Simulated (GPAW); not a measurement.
# Cost against accuracy in the optics of NaH, part 2 of 2

How far do the settings move the optical read-outs of NaH?

GPAW 26.7.0; DFT, PBE, plane-wave PAW (GPAW data sets), scalar-relativistic, RPA, optical limit.

So far, electronic dielectric constant ε∞, mean over x, y and z (by symmetry where fewer were run): step 4 (dielectric function, RPA) 2.82.

**8. Scissors of 1.6 eV**

Contents of df.py:

```python
from gpaw.response.df import DielectricFunction

df = DielectricFunction('full.gpw', frequencies={'type': 'nonlinear', 'domega0': 0.03, 'omega2': 8},
                        ecut=50,
                        eta=0.15,
                        nbands=28,
                        eshift=1.6,
                        txt='df.txt')
for direction in ['x']:
    df.get_dielectric_function(xc='RPA', direction=direction, filename=f'df_{direction}.csv')
```

On the command line:

```console
> OMP_NUM_THREADS=1 python df.py
```

Numbers of over 12 decimals in the logs are rounded to 6 here.

The log of the run:

```text
Using integrator: PointIntegrator
NonLinearFrequencyDescriptor(from 0.000 to 75.754 eV, 514 points)
Nonperiodic BCs:  [False False False]
Using integrator: PointIntegrator
NonLinearFrequencyDescriptor(from 0.000 to 75.754 eV, 514 points)
Nonperiodic BCs:  [False False False]

Calculating chi0 body with:
    Ground state adapter containing:
    Number of spins: 1
    Number of kpoints: 1728
    Number of irreducible kpoints: 72
    Number of completely occupied states: 4
    Number of partially occupied states: 4

    Linear response parametrization:
    q_c: [0.0, 0.0, 0.0]
[...]
Calculating chi0 optical extensions with:
    Ground state adapter containing:
    Number of spins: 1
    Number of kpoints: 1728
    Number of irreducible kpoints: 72
    Number of completely occupied states: 4
    Number of partially occupied states: 4

    Linear response parametrization:
    Number of frequency points: 514
    Planewave cutoff: 50.0
    Number of bands: 28
    Number of planewaves: 15
    Broadening (eta): 0.15
Integrating chi0 head and wings.

Symmetries of q_c:
    Direct symmetries (Uq -> q): 48
    Indirect symmetries (TUq -> q): 0
In total 48 allowed symmetries.

72 groups of equivalent kpoints. 95.833333% reduction.

Integral kind: spectral function wings
```

Elapsed: 5.1 s, on 1 thread of Arm Neoverse V1, shared host; peak memory 0.18 GiB.

Numbers from this step:

```
electronic dielectric constant ε∞, mean over x, y and z (by symmetry where fewer were run) : 2.470
main peak of Im epsilon, first axis                                                        : 7.162 eV
```

The runs together. Im ε against photon energy; read off at these points:

| photon energy (eV) | base run | scissors of 1.6 eV |
| --- | --- | --- |
| 0.00 | 0 | 0 |
| 0.50 | 0.00757 | 0.00362 |
| 1.00 | 0.0159 | 0.00746 |
| 1.50 | 0.0260 | 0.0117 |
| 2.00 | 0.0393 | 0.0168 |
| 2.50 | 0.0588 | 0.0231 |
| 3.00 | 0.0908 | 0.0313 |
| 3.50 | 0.152 | 0.0428 |
| 4.00 | 0.308 | 0.0599 |
| 4.50 | 1.20 | 0.0880 |
| 5.00 | 4.86 | 0.141 |
| 5.50 | 7.60 | 0.266 |
| 5.56 | 7.82 | 0.293 |
| 6.00 | 4.70 | 0.826 |
| 6.50 | 3.25 | 3.93 |
| 7.00 | 1.76 | 6.89 |
| 7.15 | 1.78 | 7.86 |
| 7.50 | 2.22 | 4.83 |
| 8.00 | 1.07 | 3.15 |
| 8.50 | 0.882 | 2.06 |
| 9.00 | 0.978 | 2.15 |
| 9.50 | 0.731 | 1.04 |
| 10.00 | 0.543 | 0.955 |
| 10.50 | 0.666 | 1.05 |
| 11.00 | 0.500 | 0.796 |
| 11.50 | 0.477 | 0.637 |
| 12.00 | 0.513 | 0.770 |
| 12.50 | 0.274 | 0.608 |
| 13.00 | 0.406 | 0.514 |
| 13.50 | 0.207 | 0.525 |

ε∞ goes from 2.82 to 2.47 and the main peak goes from 5.56 to 7.16 eV, at about the same cost with the bands' step included (this step alone took 5.1 s, against 5.1 s).

**9. Scissors of 2 eV**

Changes to df.py since step 8:

```diff
@@ -6,3 +6,3 @@
                         nbands=28,
-                        eshift=1.6,
+                        eshift=2.0,
                         txt='df.txt')
```

On the command line:

```console
> OMP_NUM_THREADS=1 python df.py
```

The log of the run:

```text
Using integrator: PointIntegrator
NonLinearFrequencyDescriptor(from 0.000 to 75.754 eV, 514 points)
Nonperiodic BCs:  [False False False]
Using integrator: PointIntegrator
NonLinearFrequencyDescriptor(from 0.000 to 75.754 eV, 514 points)
Nonperiodic BCs:  [False False False]

Calculating chi0 body with:
    Ground state adapter containing:
    Number of spins: 1
    Number of kpoints: 1728
    Number of irreducible kpoints: 72
    Number of completely occupied states: 4
    Number of partially occupied states: 4

    Linear response parametrization:
    q_c: [0.0, 0.0, 0.0]
[...]
Calculating chi0 optical extensions with:
    Ground state adapter containing:
    Number of spins: 1
    Number of kpoints: 1728
    Number of irreducible kpoints: 72
    Number of completely occupied states: 4
    Number of partially occupied states: 4

    Linear response parametrization:
    Number of frequency points: 514
    Planewave cutoff: 50.0
    Number of bands: 28
    Number of planewaves: 15
    Broadening (eta): 0.15
Integrating chi0 head and wings.

Symmetries of q_c:
    Direct symmetries (Uq -> q): 48
    Indirect symmetries (TUq -> q): 0
In total 48 allowed symmetries.

72 groups of equivalent kpoints. 95.833333% reduction.

Integral kind: spectral function wings
```

Wall time 5.2 s (1 thread); peak memory 0.18 GiB.

Numbers from this step:

* electronic dielectric constant ε∞, mean over x, y and z (by symmetry where fewer were run): 2.404
* main peak of Im epsilon, first axis: 7.562 eV

The runs together. Table of Im ε by photon energy; read off at these points:

| photon energy (eV) | base run | scissors of 2 eV |
| --- | --- | --- |
| 0.00 | 0 | 0 |
| 0.50 | 0.00757 | 0.00310 |
| 1.00 | 0.0159 | 0.00635 |
| 1.50 | 0.0260 | 0.00995 |
| 2.00 | 0.0393 | 0.0141 |
| 2.50 | 0.0588 | 0.0192 |
| 3.00 | 0.0908 | 0.0256 |
| 3.50 | 0.152 | 0.0342 |
| 4.00 | 0.308 | 0.0465 |
| 4.50 | 1.20 | 0.0652 |
| 5.00 | 4.86 | 0.0966 |
| 5.50 | 7.60 | 0.158 |
| 5.56 | 7.82 | 0.169 |
| 6.00 | 4.70 | 0.314 |
| 6.50 | 3.25 | 1.20 |
| 7.00 | 1.76 | 4.88 |
| 7.50 | 2.22 | 7.64 |
| 8.00 | 1.07 | 4.77 |
| 8.50 | 0.882 | 3.30 |
| 9.00 | 0.978 | 1.80 |
| 9.50 | 0.731 | 2.24 |
| 10.00 | 0.543 | 1.10 |
| 10.50 | 0.666 | 0.905 |
| 11.00 | 0.500 | 1.00 |
| 11.50 | 0.477 | 0.754 |
| 12.00 | 0.513 | 0.559 |
| 12.50 | 0.274 | 0.684 |
| 13.00 | 0.406 | 0.515 |
| 13.50 | 0.207 | 0.491 |

ε∞ goes from 2.82 to 2.40 and the main peak goes from 5.56 to 7.56 eV, at about the same cost with the bands' step included (this step alone took 5.2 s, against 5.1 s).

**10. The ladder**

Times include the step that made the bands; memory is that of the last step alone.

Times are for 1 thread of Arm Neoverse V1, shared host. Results by setting:

| no. | run | electronic dielectric constant ε∞, mean over x, y and z (by symmetry where fewer were run) | main peak of Im epsilon, first axis (eV) | time | memory (GiB) |
| --- | --- | --- | --- | --- | --- |
| 1 | dielectric function, RPA | 2.819 | 5.560 | 44 s | 0.18 |
| 2 | scissors of 0.4 eV | 2.716 | 5.960 | 44 s | 0.18 |
| 3 | scissors of 0.8 eV | 2.625 | 6.364 | 44 s | 0.18 |
| 4 | scissors of 1.2 eV | 2.543 | 6.761 | 44 s | 0.18 |
| 5 | scissors of 1.6 eV | 2.470 | 7.162 | 44 s | 0.18 |
| 6 | scissors of 2 eV | 2.404 | 7.562 | 44 s | 0.18 |

**11. Summary of results**

```yaml
electronic_dielectric_constant_eps_infinity_mean_over_x_y_and_z_by_symmetry_where_fewer_were_run_rpa: 2.82
main_peak_of_im_epsilon_first_axis: 5.56 eV
centre_of_weight_of_the_strongest_loss_peak_in_the_window_first_axis: 10.6 eV
```

In words: ε∞ moves most in “scissors of 2 eV” (-15 %), “scissors of 1.6 eV” (-12 %) and “scissors of 1.2 eV” (-10 %). On the mesh the gap is 3.72 eV and the least direct gap 4.56 eV, so on this mesh the band edges lie at different points. Across the runs of step 10 the electronic dielectric constant ε∞, mean over x, y and z (by symmetry where fewer were run) runs from 2.40 (scissors of 2 eV) to 2.82 (dielectric function, RPA). Excitons and phonon-assisted transitions are missing; PBE gaps are as a rule too small, which pulls the onset down and ε∞ up. The sum runs over mesh points, so small or evenly spaced maxima can still be ripples of the mesh.

[Machine, clock and banner lines and Python warnings are left out of the logs.]

[Logs are printed without paths, hosts, clocks, repeated set-up lines and the standing remarks that a program may print on its own settings, such as how far it seeks lower states.]

[Hosts, paths, dates, database ids (printed as entryN), source tags and the programs' standing remarks are cut or masked in the printed files.]
